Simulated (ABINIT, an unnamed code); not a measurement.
# A GW chain in ABINIT: GaP (P6_3mc)

Wanted: ground state, empty states, screening and self-energy for GaP (P6_3mc).

Main program and level: ABINIT 10.8.3; LDA and many-body steps on it, plane waves.

### Step 1. The structure

Symmetry: P6_3mc, No. 186, hexagonal system. Conventional cell: a = 3.842 Å, b = 3.842 Å, c = 6.333 Å, α = 90.00°, β = 90.00°, γ = 120.00°. Ga has 4 P at 2.36 to 2.37 Å nearest. P has 4 Ga at 2.36 to 2.37 Å nearest. Farther neighbours are not listed.

The cell and positions are those that the Materials Project relaxed with its own functionals (PBE, PBE+U or r2SCAN), kept fixed. This is not the form that GaP usually takes at ambient conditions.

### Step 2. Ground state

This step: ABINIT 10.8.3; DFT, LDA, plane waves, norm-conserving pseudopotentials.

The ground-state density comes first.

run.abi

```
acell 3*1.0 Angstrom
rprim 
  3.841718884622 -0.000000000005 0.000000000000
  -1.920859442307 3.327026148284 0.000000000000
  0.000000000000 0.000000000000 6.332932730000
ntypat 2
znucl 31 15
natom 4
typat 1 1 2 2
xred 
  0.666666666667 0.333333333333 0.500054490000
  0.333333333333 0.666666666667 0.000054490000
  0.666666666667 0.333333333333 0.873945510000
  0.333333333333 0.666666666667 0.373945510000
pp_dirpath "pseudos"
pseudos "Ga.upf, P.upf"
ecut 45
ngkpt 6 6 4
nshiftk 1
shiftk 0 0 0
kptopt 1
chksymbreak 0
nband 32
occopt 1
tolvrs 1e-10
nstep 60
prtwf 0
optforces 0
optstress 0
indata_prefix "in"
outdata_prefix "out"
tmpdata_prefix "tmp"
```

Command:

```sh
OMP_NUM_THREADS=1 mpirun -n 8 abinit run.abi > log
```

Numbers of over 12 decimals in the logs are rounded to 6 here.

The log of the run:

```text
.Version 10.8.3 of ABINIT. v10.8.2 released Aug 2026.

 Symmetries : space group P6_3 m c (#186); Bravais hP (primitive hexag.)
================================================================================
 Values of the parameters that define the memory need of the present run
     intxc =       0    ionmov =       0      iscf =       7    lmnmax =       6
     lnmax =       6     mgfft =      75  mpssoang =       3    mqgrid =    3614
     natom =       4  nloc_mem =       1    nspden =       1   nspinor =       1
    nsppol =       1      nsym =      12    n1xccc =    2501    ntypat =       2
    occopt =       1   xclevel =       1
-    mband =          32        mffmem =           1         mkmem =           3
       mpw =        7904          nfft =      151875          nkpt =          21
================================================================================
  Rough estimation (10% accuracy) of disk space for files :
================================================================================

--------------------------------------------------------------------------------
------------- Echo of variables that govern the present computation ------------
--------------------------------------------------------------------------------
 -outvars: echo values of preprocessed input variables --------
            acell      1.8897261259E+00  1.8897261259E+00  1.8897261259E+00 Bohr

      chksymbreak           0
             ecut      4.50000000E+01 Hartree
-          fftalg         312

              ixc       -1012
              kpt      0.00000000E+00  0.00000000E+00  0.00000000E+00
                       1.66666667E-01  0.00000000E+00  0.00000000E+00
                       3.33333333E-01  0.00000000E+00  0.00000000E+00
                       5.00000000E-01  0.00000000E+00  0.00000000E+00
                       1.66666667E-01  1.66666667E-01  0.00000000E+00
                       3.33333333E-01  1.66666667E-01  0.00000000E+00
                       3.33333333E-01  3.33333333E-01  0.00000000E+00
                       0.00000000E+00  0.00000000E+00  2.50000000E-01
                       1.66666667E-01  0.00000000E+00  2.50000000E-01
   [... 10 further rows ...]
                       3.33333333E-01  1.66666667E-01  5.00000000E-01
                       3.33333333E-01  3.33333333E-01  5.00000000E-01
         kptrlatt        6    0    0      0    6    0      0    0    4
          kptrlen      4.35587793E+01
P           mkmem           3
            natom           4
            nband          32
            ngfft          45      45      75
             nkpt          21
            nstep          60
             nsym          12
           ntypat           2
              occ      2.000000  2.000000  2.000000  2.000000  2.000000  2.000000
                       2.000000  2.000000  2.000000  2.000000  2.000000  2.000000
                       2.000000  2.000000  2.000000  2.000000  2.000000  2.000000
                       2.000000  2.000000  2.000000  2.000000  2.000000  2.000000
                       2.000000  2.000000  0.000000  0.000000  0.000000  0.000000
                       0.000000  0.000000
        optforces           0
        optstress           0
            prtwf           0
            rprim      3.8417188846E+00 -5.0000000000E-12  0.0000000000E+00
[...]
spgroup         186

           tolvrs      1.00000000E-10

             xred      6.6666666667E-01  3.3333333333E-01  5.0005449000E-01
[...]
znucl       31.00000   15.00000

================================================================================

 chkinp: Checking input parameters for consistency.

================================================================================
== DATASET  1 ==================================================================
-   mpi_nproc: 8, omp_nthreads: 1 (-1 if OMP is not activated)

--- !DatasetInfo
iteration_state: {dtset: 1, }
dimensions: {natom: 4, nkpt: 21, mband: 32, nsppol: 1, nspinor: 1, nspden: 1, mpw: 7904, }
cutoff_energies: {ecut:  45.0, pawecutdg:  -1.0, }
electrons: {nelect:   5.20000000E+01, charge:   0.00000000E+00, occopt:   1.00000000E+00, tsmear:   1.00000000E-02, }

 Real(R)+Recip(G) space primitive vectors, cartesian coordinates (Bohr,Bohr^-1):
 R(1)=  7.2597965  0.0000000  0.0000000  G(1)=  0.1377449  0.0795271  0.0000000
 R(2)= -3.6298983  6.2871682  0.0000000  G(2)=  0.0000000  0.1590541  0.0000000
 R(3)=  0.0000000  0.0000000 11.9675084  G(3)=  0.0000000  0.0000000  0.0835596
 Unit cell volume ucvol=  5.4623972E+02 bohr^3
 Angles (23,13,12)=  9.00000000E+01  9.00000000E+01  1.20000000E+02 degrees

 getcut: wavevector=  0.0000  0.0000  0.0000  ngfft=  45  45  75
         ecut(hartree)=     45.000   => boxcut(ratio)=   2.00704

--- Pseudopotential description ------------------------------------------------
- Ga Generated using ONCVPSP code by D. R. Hamann
- 31.00000  21.00000  180309                  znucl, zion, pspdat
12 -1012 2 -1 1858                            pspcod,pspxc,lmax,lloc,mmax
     nproj     2     2     2
  pspatm : epsatm=   21.89818218
         --- l  ekb(1:nproj) -->
[...]
pspatm: atomic psp has been read  and splines computed

- P Generated using ONCVPSP code by D. R. Hamann
- 15.00000   5.00000  180309                  znucl, zion, pspdat
12 -1012 2 -1 1298                            pspcod,pspxc,lmax,lloc,mmax
     nproj     2     2     2
  pspatm : epsatm=    7.03163270
         --- l  ekb(1:nproj) -->
[...]
pspatm: atomic psp has been read  and splines computed

   3.00870075E+03                                ecore*ucvol(ha*bohr**3)
--------------------------------------------------------------------------------

_setup2: Arith. and geom. avg. npw (full set) are    7874.757    7874.740

================================================================================

--- !BeginCycle
iteration_state: {dtset: 1, }
solver: {iscf: 7, nstep: 60, nline: 4, wfoptalg: 0, }
tolerances: {tolvrs: 1.00E-10, }

     iter   Etot(hartree)      deltaE(h)  residm     vres2
 ETOT  1  -501.29421013570    -5.013E+02 6.748E-01 1.281E+04
 ETOT  2  -505.56820962646    -4.274E+00 7.053E-02 2.477E+04
 ETOT  3  -509.25864569667    -3.690E+00 4.627E-02 3.664E+03
 ETOT  4  -509.58907153289    -3.304E-01 5.324E-02 1.650E+03
 ETOT  5  -509.80010831661    -2.110E-01 3.236E-03 3.095E+02
 ETOT  6  -509.80900942393    -8.901E-03 2.726E-03 2.330E+02
 ETOT  7  -509.84702490512    -3.802E-02 1.072E-03 2.797E+00
 ETOT  8  -509.84757868970    -5.538E-04 1.080E-03 1.920E-01
 ETOT  9  -509.84761038090    -3.169E-05 3.166E-04 9.978E-05
 ETOT 10  -509.84761040692    -2.602E-08 3.925E-04 2.389E-05
 ETOT 11  -509.84761041660    -9.682E-09 1.190E-04 8.848E-07
 ETOT 12  -509.84761041673    -1.320E-10 1.476E-04 5.358E-08
 ETOT 13  -509.84761041677    -3.956E-11 4.111E-05 7.605E-10
 ETOT 14  -509.84761041675     2.518E-11 4.054E-05 3.446E-11

 At SCF step   14       vres2   =  3.45E-11 < tolvrs=  1.00E-10 =>converged.

--- !ResultsGS
iteration_state: {dtset: 1, }
comment   : Summary of ground state results
lattice_vectors:
- [  7.2597965,  -0.0000000,   0.0000000, ]
- [ -3.6298983,   6.2871682,   0.0000000, ]
- [  0.0000000,   0.0000000,  11.9675084, ]
lattice_lengths: [   7.25980,    7.25980,   11.96751, ]
lattice_angles: [ 90.000,  90.000, 120.000, ] # degrees, (23, 13, 12)
lattice_volume:   5.4623972E+02
convergence: {deltae:  2.518E-11, res2:  3.446E-11, residm:  4.054E-05, diffor:  0.000E+00, }
etotal    :  -5.09847610E+02
entropy   :   0.00000000E+00
fermie    :   1.90282554E-01
cartesian_stress_tensor: null
pressure_GPa: null
xred      :
- [  6.6667E-01,   3.3333E-01,   5.0005E-01, Ga]
- [  3.3333E-01,   6.6667E-01,   5.4490E-05, Ga]
- [  6.6667E-01,   3.3333E-01,   8.7395E-01,  P]
- [  3.3333E-01,   6.6667E-01,   3.7395E-01,  P]
cartesian_forces: null
force_length_stats: {min: null, max: null, mean: null, }

 Integrated electronic density in atomic spheres:
 ------------------------------------------------
 Atom  Sphere_radius  Integrated_density
[...]
4        2.00000          2.78645267
================================================================================

 ----iterations are completed or convergence reached----

 Mean square residual over all n,k,spin=   11.272E-08; max=  40.541E-06
 reduced coordinates (array xred) for    4 atoms
       0.666666666667      0.333333333333      0.500054490000
       0.333333333333      0.666666666667      0.000054490000
       0.666666666667      0.333333333333      0.873945510000
       0.333333333333      0.666666666667      0.373945510000
 rms dE/dt=  0.0000E+00; max dE/dt=  0.0000E+00; dE/dt below (all hartree)
    1       0.000000000000      0.000000000000      0.000000000000
    2       0.000000000000      0.000000000000      0.000000000000
    3       0.000000000000      0.000000000000      0.000000000000
    4       0.000000000000      0.000000000000      0.000000000000

 cartesian coordinates (angstrom) at end:
    1      1.920859     1.109009     3.166811
    2      2.67e-12     2.218017     0.000345082
    3      1.920859     1.109009     5.534638
    4      2.67e-12     2.218017     2.368172
 length scales=  1.889726125908  1.889726125908  1.889726125908 bohr
              =  1.000000000000  1.000000000000  1.000000000000 angstroms
 prteigrs : about to open file out_EIG
 Fermi (or HOMO) energy (hartree) =   0.19028   Average Vxc (hartree)=  -0.37344
 Eigenvalues (hartree) for nkpt=  21  k points:
 kpt#   1, nband= 32, wtk=  0.00694, kpt=  0.0000  0.0000  0.0000 (reduced coord)
  -5.06017   -5.06017   -3.26492   -3.26488   -3.26479   -3.26479   -3.26477   -3.26477
  -0.35645   -0.35352   -0.35338   -0.35338   -0.35287   -0.35287   -0.35042   -0.35042
  -0.34976   -0.34976   -0.27408   -0.19806   -0.06094    0.14412    0.14412    0.18338
   0.19028    0.19028    0.23396    0.24928    0.32060    0.32060    0.33439    0.39004
 prteigrs : prtvol=0 or 1, do not print more k-points.

--- !EnergyTerms
iteration_state     : {dtset: 1, }
comment             : Components of total free energy in Hartree
kinetic             :  2.45123001443487E+02
hartree             :  2.32353667392515E+02
xc                  : -5.46010186013997E+01
Ewald energy        : -2.23644656091344E+02
psp_core            :  5.50802268582141E+00
local_psp           : -5.98205716982539E+02
non_local_psp       : -1.16380910263286E+02
total_energy        : -5.09847610416746E+02
total_energy_eV     : -1.38736602536405E+04
band_energy         : -6.65046193217248E+01

== END DATASET(S) ==============================================================
================================================================================

 -outvars: echo values of variables after computation  --------
           etotal     -5.0984761042E+02
            nband          32
             nkpt          21
          spgroup         186
 [... the other variables as echoed above ...]

 Calculation completed.
```

Elapsed: 88 s, on 8 MPI ranks of Arm Neoverse N1, shared host; peak memory 0.81 GiB; 12 min of CPU time.

Numbers from this step:

| Item | Value |
| --- | --- |
| total energy | -13873.6603 eV |
| gap | 1.189 eV |
| k of the valence top | 0, 0, 0 |
| k of the conduction bottom | 0, 0, 0 |
| least direct gap | 1.189 eV |

The gap is direct, at Γ.

(Continued in part 2 of 3.)

[Paths, hosts, dates, memory and timing lines, banners, echoed tables and standing remarks are left out of the program output.]

[Logs are printed without paths, hosts, clocks, repeated set-up lines and the standing remarks that a program may print on its own settings, such as how far it seeks lower states.]

[Runs of the session that timed out or met a known fault of the program may be left out.]

[Hosts, paths, dates, database ids (printed as entryN), source tags and the programs' standing remarks are cut or masked in the printed files.]

[G0W0 gaps are taken among the corrected bands and points alone; a level outside them can change the order at an edge.]

[Where the unnamed code stands beside ABINIT at settings called matched, ABINIT's density can come from a denser mesh and the files from another edition; pairs whose starting gaps differed by over 0.03 eV were left out, so agreement reads better than it is.]
